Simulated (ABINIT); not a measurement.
## BaS (Fm-3m): G0W0 with and without spin-orbit coupling

Wanted: the effect of spin-orbit coupling on the quasiparticle gap of BaS (Fm-3m).

Calculated with ABINIT 10.8.3; PBE and many-body steps on it, plane waves.

## Step 1: The structure

The structure is cubic, space group Fm-3m (No. 225). The conventional cell has a = 6.388 Å, b = 6.388 Å, c = 6.388 Å, α = 90.00°, β = 90.00°, γ = 90.00°. Nearest to Ba lie 6 S at 3.19 Å. Nearest to S lie 6 Ba at 3.19 Å. Farther neighbours and most contacts between anions are not listed.

The cell and positions come from the Crystallography Open Database and are kept as given unless a step says otherwise. Spin-orbit coupling is left out unless a step names it.

## Step 2: Empty states on the mesh, 4×4×4 mesh, 43 bands

This step: ABINIT 10.8.3; DFT, PBE, plane waves, norm-conserving pseudopotentials.

The sums over transitions need many empty states on a uniform mesh; this step solves for them.

Contents of run.abi:

```
acell 3*1.0 Angstrom
rprim 
  0.000000000000 3.193750000000 3.193750000000
  3.193750000000 0.000000000000 3.193750000000
  3.193750000000 3.193750000000 0.000000000000
ntypat 2
znucl 56 16
natom 2
typat 1 2
xred 
  0.000000000000 0.000000000000 0.000000000000
  0.500000000000 0.500000000000 0.500000000000
pp_dirpath "pseudos"
pseudos "Ba.upf, S.upf"
ecut 20
ngkpt 4 4 4
nshiftk 1
shiftk 0 0 0
kptopt 1
chksymbreak 0
iscf -2
irdden 1
istwfk *1
nband 43
nbdbuf 4
tolwfr 1e-09
nstep 60
prtvol 0
indata_prefix "in"
outdata_prefix "out"
tmpdata_prefix "tmp"
```

Run with:

```bash
$ OMP_NUM_THREADS=1 mpirun -n 4 abinit run.abi > log
```

Numbers of over 12 decimals in the logs are rounded to 6 here.

Output:

```text
.Version 10.8.3 of ABINIT. v10.8.2 released Aug 2026.

 Symmetries : space group Fm -3 m (#225); Bravais cF (face-center cubic)
[... echo of the input left out ...]
== DATASET  1 ==================================================================
-   mpi_nproc: 4, omp_nthreads: 1 (-1 if OMP is not activated)

--- !DatasetInfo
iteration_state: {dtset: 1, }
dimensions: {natom: 2, nkpt: 8, mband: 43, nsppol: 1, nspinor: 1, nspden: 1, mpw: 1893, }
cutoff_energies: {ecut:  20.0, pawecutdg:  -1.0, }
[...]
0.86386    0.86386    0.87558    0.87558    0.87558    0.94210    0.94791    0.94791
   1.05479    1.05479    1.05479    1.15322    1.18614    1.18614    1.18614    1.26985
   1.28323    1.28323    1.28323
 prteigrs : prtvol=0 or 1, do not print more k-points.

== END DATASET(S) ==============================================================
================================================================================

 -outvars: echo values of variables after computation  --------
            nband          43
             nkpt           8
          spgroup         225
 [... the other variables as echoed above ...]

 Calculation completed.
```

It took 4.9 s on 4 MPI ranks of Arm Neoverse V2, shared host; peak memory 0.25 GiB.

This step gave:

| Quantity | Value |
| --- | --- |
| gap | 2.146 eV |
| k of the valence top | 0, 0, 0 |
| k of the conduction bottom | 0.5, 0.5, 0 |
| least direct gap | 2.272 eV |
| k points computed | 8 |
| lowest point of the top converged band, above the valence top | 28.08 eV |

On this mesh the gap is 2.146 eV.

The density comes from a self-consistent run that is not shown.

## Step 3: Screening, 4×4×4 mesh, 39 bands, screening to 98 eV

The RPA dielectric matrix is built and inverted for each q.

This step: RPA screening on PBE, plane waves, norm-conserving pseudopotentials.

run.abi, as its differences from that of step 2:

```diff
@@ -20,10 +20,11 @@
 chksymbreak 0
-iscf -2
-irdden 1
 istwfk *1
-nband 43
-nbdbuf 4
-tolwfr 1e-09
-nstep 60
-prtvol 0
+occopt 1
+irdwfk 1
+optdriver 3
+nband 39
+ecuteps 3.6
+inclvkb 0
+awtr 1
+symchi 1
 indata_prefix "in"
```

Output:

```text
.Version 10.8.3 of ABINIT. v10.8.2 released Aug 2026.

 Symmetries : space group Fm -3 m (#225); Bravais cF (face-center cubic)
[... echo of the input left out ...]
== DATASET  1 ==================================================================
-   mpi_nproc: 4, omp_nthreads: 1 (-1 if OMP is not activated)

--- !DatasetInfo
iteration_state: {dtset: 1, }
dimensions: {natom: 2, nkpt: 8, mband: 39, nsppol: 1, nspinor: 1, nspden: 1, mpw: 1893, }
cutoff_energies: {ecut:  20.0, pawecutdg:  -1.0, }
electrons: {nelect:   1.60000000E+01, charge:   0.00000000E+00, occopt:   1.00000000E+00, tsmear:   1.00000000E-02, }

 SCREENING: Calculation of the susceptibility and dielectric matrices

 Based on a program developped by R.W. Godby, V. Olevano, G. Onida, and L. Reining.
 Incorporated in ABINIT by V. Olevano, G.-M. Rignanese, and M. Torrent.
.Using double precision arithmetic ; gwpc =  8

[... cell and pseudopotentials left out ...]
--------------------------------------------------------------------------------

 ==== K-mesh for the wavefunctions ====
 Number of points in the irreducible wedge :     8
[... list of points left out ...]
 Together with 48 symmetry operations and time-reversal symmetry
 yields    64 points in the full Brillouin Zone.

 ==== Q-mesh for the screening function ====
 Number of points in the irreducible wedge :     8
[... list of points left out ...]
 Together with 48 symmetry operations and time-reversal symmetry
 yields    64 points in the full Brillouin Zone.

 setmesh: FFT mesh size selected  =    25x   25x   25
          total number of points  =        15625

 vcoul_init : cutoff-mode = AUXILIARY_FUNCTION
 q-points for optical limit:   1
     1)      0.000010    0.000020    0.000030

- screening: taking advantage of time-reversal symmetry
- Maximum band index for partially occupied states nbvw = 8
- Remaining bands to be divided among processors   nbcw = 31
- Number of bands treated by each node ~7

 Number of electrons calculated from density =   16.0000; Expected =   16.0000
 average of density, n =  0.036391
 r_s =    1.8720
 omega_plasma =   18.4014 [eV]

 calculating chi0 at frequencies [eV] :
  1    0.000000E+00    0.000000E+00
  2    0.000000E+00    1.840140E+01

--------------------------------------------------------------------------------
  q-point number  1        q = ( 0.000000, 0.000000, 0.000000) [r.l.u.]
--------------------------------------------------------------------------------
[... chi0 elements left out ...]
 For q-point:  0.000010 0.000020 0.000030
  dielectric constant =   5.0202
  dielectric constant without local fields =   6.0152

  Average fulfillment of the sum rule on Im[epsilon] for q-point    1 :     58.35  [%]
[... wings left out ...]
  q-point number  2        q = ( 0.250000, 0.000000, 0.000000) [r.l.u.]
--------------------------------------------------------------------------------
[... chi0 elements left out ...]
  Average fulfillment of the sum rule on Im[epsilon] for q-point    2 :     82.88  [%]

 [... 6 further q-points ...]
```

It took 4.1 s on 4 MPI ranks; peak memory 0.41 GiB.

This step gave:

```
ε∞ with local fields, on this mesh, along the program's q direction : 5.020
the same without local fields                                       : 6.015
plasma frequency                                                    : 18.40 eV
plane waves in the screening matrix                                 : 137
```

Local fields lower ε∞ by 17 %.

## Step 4: Scalar-relativistic

The self-energy is evaluated for the states that the input lists, and the levels follow from it, in one-shot runs by the linearised quasiparticle equation.

This step: G0W0 on PBE, plane waves, norm-conserving pseudopotentials.

run.abi, as its differences from that of step 3:

```diff
@@ -23,8 +23,17 @@
 irdwfk 1
-optdriver 3
+optdriver 4
 nband 39
+gwcalctyp 0
+ecutsigx 20
+symsigma 1
+nkptgw 2
+kptgw 
+  0.0000000000 0.0000000000 0.0000000000
+  0.5000000000 0.5000000000 0.0000000000
+bdgw 
+  6 12
+  7 10
 ecuteps 3.6
-inclvkb 0
-awtr 1
-symchi 1
+irdscr 1
+ppmodel 1
 indata_prefix "in"
```

Output:

```text
.Version 10.8.3 of ABINIT. v10.8.2 released Aug 2026.

 Symmetries : space group Fm -3 m (#225); Bravais cF (face-center cubic)
[... echo of the input left out ...]
== DATASET  1 ==================================================================
-   mpi_nproc: 4, omp_nthreads: 1 (-1 if OMP is not activated)

--- !DatasetInfo
iteration_state: {dtset: 1, }
dimensions: {natom: 2, nkpt: 8, mband: 39, nsppol: 1, nspinor: 1, nspden: 1, mpw: 1893, }
cutoff_energies: {ecut:  20.0, pawecutdg:  -1.0, }
electrons: {nelect:   1.60000000E+01, charge:   0.00000000E+00, occopt:   1.00000000E+00, tsmear:   1.00000000E-02, }

 SIGMA: Calculation of the GW corrections

 Based on a program developped by R.W. Godby, V. Olevano, G. Onida, and L. Reining.
 Incorporated in ABINIT by V. Olevano, G.-M. Rignanese, and M. Torrent.
.Using double precision arithmetic ; gwpc =  8

[... cell and pseudopotentials left out ...]
--------------------------------------------------------------------------------

 ==== K-mesh for the wavefunctions ====
 Number of points in the irreducible wedge :     8
[... list of points left out ...]
 Together with 48 symmetry operations and time-reversal symmetry
 yields    64 points in the full Brillouin Zone.

 ==== Q-mesh for screening function ====
 Number of points in the irreducible wedge :     8
[... list of points left out ...]
 Together with 48 symmetry operations and time-reversal symmetry
 yields    64 points in the full Brillouin Zone.

 vcoul_init : cutoff-mode = AUXILIARY_FUNCTION
 q-points for optical limit:   1
     1)      0.000010    0.000020    0.000030
 setmesh: FFT mesh size selected  =    36x   36x   36
          total number of points  =        46656

 Number of electrons calculated from density =   16.0000; Expected =   16.0000
 average of density, n =  0.036391
 r_s =    1.8720
 omega_plasma =   18.4014 [eV]

 === KS Band Gaps ===
  >>>> For spin  1
   Minimum direct gap =   2.2723 [eV], located at k-point      :   0.5000  0.5000  0.0000
   Fundamental gap    =   2.1462 [eV], Top of valence bands at :   0.0000  0.0000  0.0000
                                       Bottom of conduction at :   0.5000  0.5000  0.0000
 SIGMA fundamental parameters:
 PLASMON POLE MODEL  1
 number of plane-waves for SigmaX                 1893
 number of plane-waves for SigmaC and W            137
 number of plane-waves for wavefunctions          1893
 number of bands                                    39
 number of independent spin polarizations            1
 number of spinorial components                      1
 number of k-points in IBZ                           8
 number of q-points in IBZ                           8
 number of symmetry operations                      48
 number of k-points in BZ                           64
 number of q-points in BZ                           64
 number of frequencies for dSigma/dE                 9
 frequency step for dSigma/dE [eV]                0.25
 number of omega for Sigma on real axis              0
 max omega for Sigma on real axis  [eV]           0.00
 zcut for avoiding poles [eV]                     0.10

 EPSILON^-1 parameters (SCR file):
 dimension of the eps^-1 matrix on file            137
 dimension of the eps^-1 matrix used               137
 number of plane-waves for wavefunctions          1893
 number of bands                                    39
 number of q-points in IBZ                           8
 number of frequencies                               2
 number of real frequencies                          1
 number of imag frequencies                          1

 matrix elements of self-energy operator (all in [eV])

 Perturbative Calculation

--- !SelfEnergy_ee
iteration_state: {dtset: 1, }
kpoint     : [   0.000,    0.000,    0.000, ]
spin       : 1
KS_gap     :    3.626
QP_gap     :    4.684
Delta_QP_KS:    1.058
data: !SigmaeeData |
     Band     E0 <VxcDFT>   SigX SigC(E0)      Z dSigC/dE  Sig(E)    E-E0       E
        6   3.680 -12.602 -15.738   2.503   0.770  -0.298 -13.089  -0.487   3.193
        7   3.680 -12.602 -15.738   2.503   0.770  -0.298 -13.089  -0.487   3.193
        8   3.680 -12.602 -15.738   2.503   0.770  -0.298 -13.089  -0.487   3.193
        9   7.306  -7.958  -3.979  -3.287   0.825  -0.212  -7.388   0.571   7.877
       10   7.586  -8.923  -4.509  -3.273   0.824  -0.213  -7.983   0.940   8.526
       11   7.586  -8.923  -4.509  -3.273   0.824  -0.213  -7.983   0.940   8.526
       12   7.586  -8.923  -4.509  -3.273   0.824  -0.213  -7.983   0.940   8.526

--- !SelfEnergy_ee
iteration_state: {dtset: 1, }
kpoint     : [   0.500,    0.500,    0.000, ]
spin       : 1
KS_gap     :    2.272
QP_gap     :    3.418
Delta_QP_KS:    1.146
data: !SigmaeeData |
     Band     E0 <VxcDFT>   SigX SigC(E0)      Z dSigC/dE  Sig(E)    E-E0       E
        7   3.554 -12.533 -15.726   2.533   0.772  -0.296 -13.042  -0.509   3.045
        8   3.554 -12.533 -15.726   2.533   0.772  -0.296 -13.042  -0.509   3.045
        9   5.827  -7.957  -4.168  -3.020   0.828  -0.207  -7.320   0.637   6.464
       10   9.648 -10.954  -6.025  -3.220   0.822  -0.216  -9.548   1.406  11.054

== END DATASET(S) ==============================================================
================================================================================

 -outvars: echo values of variables after computation  --------
           etotal      0.0000000000E+00
            nband          39
             nkpt           8
          spgroup         225
 [... the other variables as echoed above ...]

 Calculation completed.
```

Wall time 3 s (4 MPI ranks); peak memory 0.13 GiB.

Numbers from this step:

| Property | Result |
| --- | --- |
| G0W0 gap on the points computed | 3.271 eV |
| starting gap on the mesh | 2.146 eV |
| k of the valence top | 0, 0, 0 |
| k of the conduction bottom | 0.5, 0.5, 0 |
| Z at the valence top | 0.77 |
| Z at the conduction bottom | 0.828 |
| least direct G0W0 gap on the computed points | 3.419 eV |

The gap on the mesh goes from 2.15 eV to 3.27 eV, a correction of +1.12 eV.

## Step 5: Empty states on the mesh, 4×4×4 mesh, 84 bands

This step: DFT, PBE with spin-orbit coupling, plane waves, norm-conserving pseudopotentials.

run.abi, as its differences from that of step 4:

```diff
@@ -15,2 +15,3 @@
 ecut 20
+nspinor 2
 ngkpt 4 4 4
@@ -20,20 +21,10 @@
 chksymbreak 0
+iscf -2
+irdden 1
 istwfk *1
-occopt 1
-irdwfk 1
-optdriver 4
-nband 39
-gwcalctyp 0
-ecutsigx 20
-symsigma 1
-nkptgw 2
-kptgw 
-  0.0000000000 0.0000000000 0.0000000000
-  0.5000000000 0.5000000000 0.0000000000
-bdgw 
-  6 12
-  7 10
-ecuteps 3.6
-irdscr 1
-ppmodel 1
+nband 84
+nbdbuf 6
+tolwfr 1e-09
+nstep 60
+prtvol 0
 indata_prefix "in"
```

Output:

```text
.Version 10.8.3 of ABINIT. v10.8.2 released Aug 2026.

 Symmetries : space group Fm -3 m (#225); Bravais cF (face-center cubic)
[... echo of the input left out ...]
== DATASET  1 ==================================================================
-   mpi_nproc: 4, omp_nthreads: 1 (-1 if OMP is not activated)

--- !DatasetInfo
iteration_state: {dtset: 1, }
dimensions: {natom: 2, nkpt: 8, mband: 84, nsppol: 1, nspinor: 2, nspden: 1, mpw: 1893, }
cutoff_energies: {ecut:  20.0, pawecutdg:  -1.0, }
[...]
1.05421    1.05421    1.05421    1.05421    1.05713    1.05713    1.15321    1.15321
   1.18507    1.18507    1.18671    1.18671    1.18671    1.18671    1.27040    1.27067
   1.28324    1.28324    1.28324    1.28324
 prteigrs : prtvol=0 or 1, do not print more k-points.

== END DATASET(S) ==============================================================
================================================================================

 -outvars: echo values of variables after computation  --------
            nband          84
             nkpt           8
          spgroup         225
 [... the other variables as echoed above ...]

 Calculation completed.
```

It took 22 s on 4 MPI ranks; peak memory 0.3 GiB; 88 s of CPU time.

Numbers from this step:

| Property | Result |
| --- | --- |
| gap | 2.095 eV |
| k of the valence top | 0, 0, 0 |
| k of the conduction bottom | 0.5, 0.5, 0 |
| least direct gap | 2.184 eV |
| k points computed | 8 |
| lowest point of the top converged band, above the valence top | 28.03 eV |

On this mesh the gap is 2.095 eV.

The density comes from a self-consistent run that is not shown, made with spin-orbit coupling and fully relativistic files.

(Continued in part 2 of 2.)

[Paths, hosts, dates, memory and timing lines, banners, echoed tables and standing remarks are left out of the program output.]

[Logs are printed without paths, hosts, clocks, repeated set-up lines and the standing remarks that a program may print on its own settings, such as how far it seeks lower states.]

[Runs of the session that timed out or met a known fault of the program may be left out.]

[Hosts, paths, dates, database ids (printed as entryN), source tags and the programs' standing remarks are cut or masked in the printed files.]

[G0W0 gaps are taken among the corrected bands and points alone; a level outside them can change the order at an edge.]

[Where the unnamed code stands beside ABINIT at settings called matched, ABINIT's density can come from a denser mesh and the files from another edition; pairs whose starting gaps differed by over 0.03 eV were left out, so agreement reads better than it is.]
